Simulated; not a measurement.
System: GdTlSe2, space group R-3m.

The structure is trigonal, space group R-3m (No. 166). Conventional cell: a = 4.216 Å, b = 4.216 Å, c = 23.176 Å, α = 90.00°, β = 90.00°, γ = 120.00°. Nearest to Gd lie 6 Se at 2.91 Å. Nearest to Tl lie 6 Se at 3.33 Å. Nearest to Se lie 3 Gd at 2.91 Å and 3 Tl at 3.33 Å. Farther neighbours and most contacts between anions are not listed.

```
Gd Tl Se
1.0
     2.10778    1.21693    7.72529
    -2.10778    1.21693    7.72529
     0.00000   -2.43385    7.72529
Gd Tl Se
1 1 2
Direct
  0.50000 0.50000 0.50000
  0.00000 0.00000 0.00000
  0.76468 0.76468 0.76468
  0.23532 0.23532 0.23532
```

Method: LDA with U = 6 eV on Gd f; plane-wave spin-polarised DFT, collinear, default PAW files, self-consistent single point. Settings: cutoff 420 eV, 8×8×8 k-mesh, Fermi-Dirac occupations, smearing width 0.05 eV, search for lower states off, initial order ferro +, supercell matrix ([1, 0, 0], [0, 1, 0], [0, 0, 1]), start orbitals atoms, PAW set soft 2, starting moments 7 0 0 0 μB. The run is spin-polarised. Functional: LDA with U = 6 eV on Gd f. The cell is a computed entry of a database, at its computed volume; whether it is the phase that this substance takes at low temperature was not checked, so the results belong to this structure alone. The program's own search for lower states was off in the run that this rests on. The 4f shell is half filled, so it carries no orbital moment to first order.

**Question.** Predict the site moment.

By Hund's rule a half-filled 4f shell holds seven parallel spins, so Gd carries about 7 μB. The site moments add up to 6.92 μB, near the cell's 7.00 μB; the rest lies between the atoms. Symmetry leaves 3 kinds of site among the 4 atoms, and equivalent atoms carry values of equal size. Of the site moment by atom, the largest in size is 7.01 μB, on Gd1.

Site moment by atom:

```
atom  site moment (μB)
 Gd1              7.01
 Tl2             -0.01
 Se3             -0.04
 Se4             -0.04
```

The run (SCF, LDA+U, spin-polarised, GdTlSe2, 4 atoms, k-mesh 8×8×8, cutoff 420 eV) took 27 s on 4 threads of Intel Xeon Platinum 8259CL at 2.50GHz (Skylake/Cascade Lake), shared host.

[Logs and program files are shortened in this print: banners, set-up blocks, solver, clock and traceback lines can be left out without a mark of their own.]

[Logs are printed without paths, hosts, clocks, repeated set-up lines and the standing remarks that a program may print on its own settings, such as how far it seeks lower states.]

[Hosts, paths, dates, database ids (printed as entryN), source tags and the programs' standing remarks are cut or masked in the printed files.]

[Where a cell is said to come from a database of computed structures, the database is the Materials Project.]
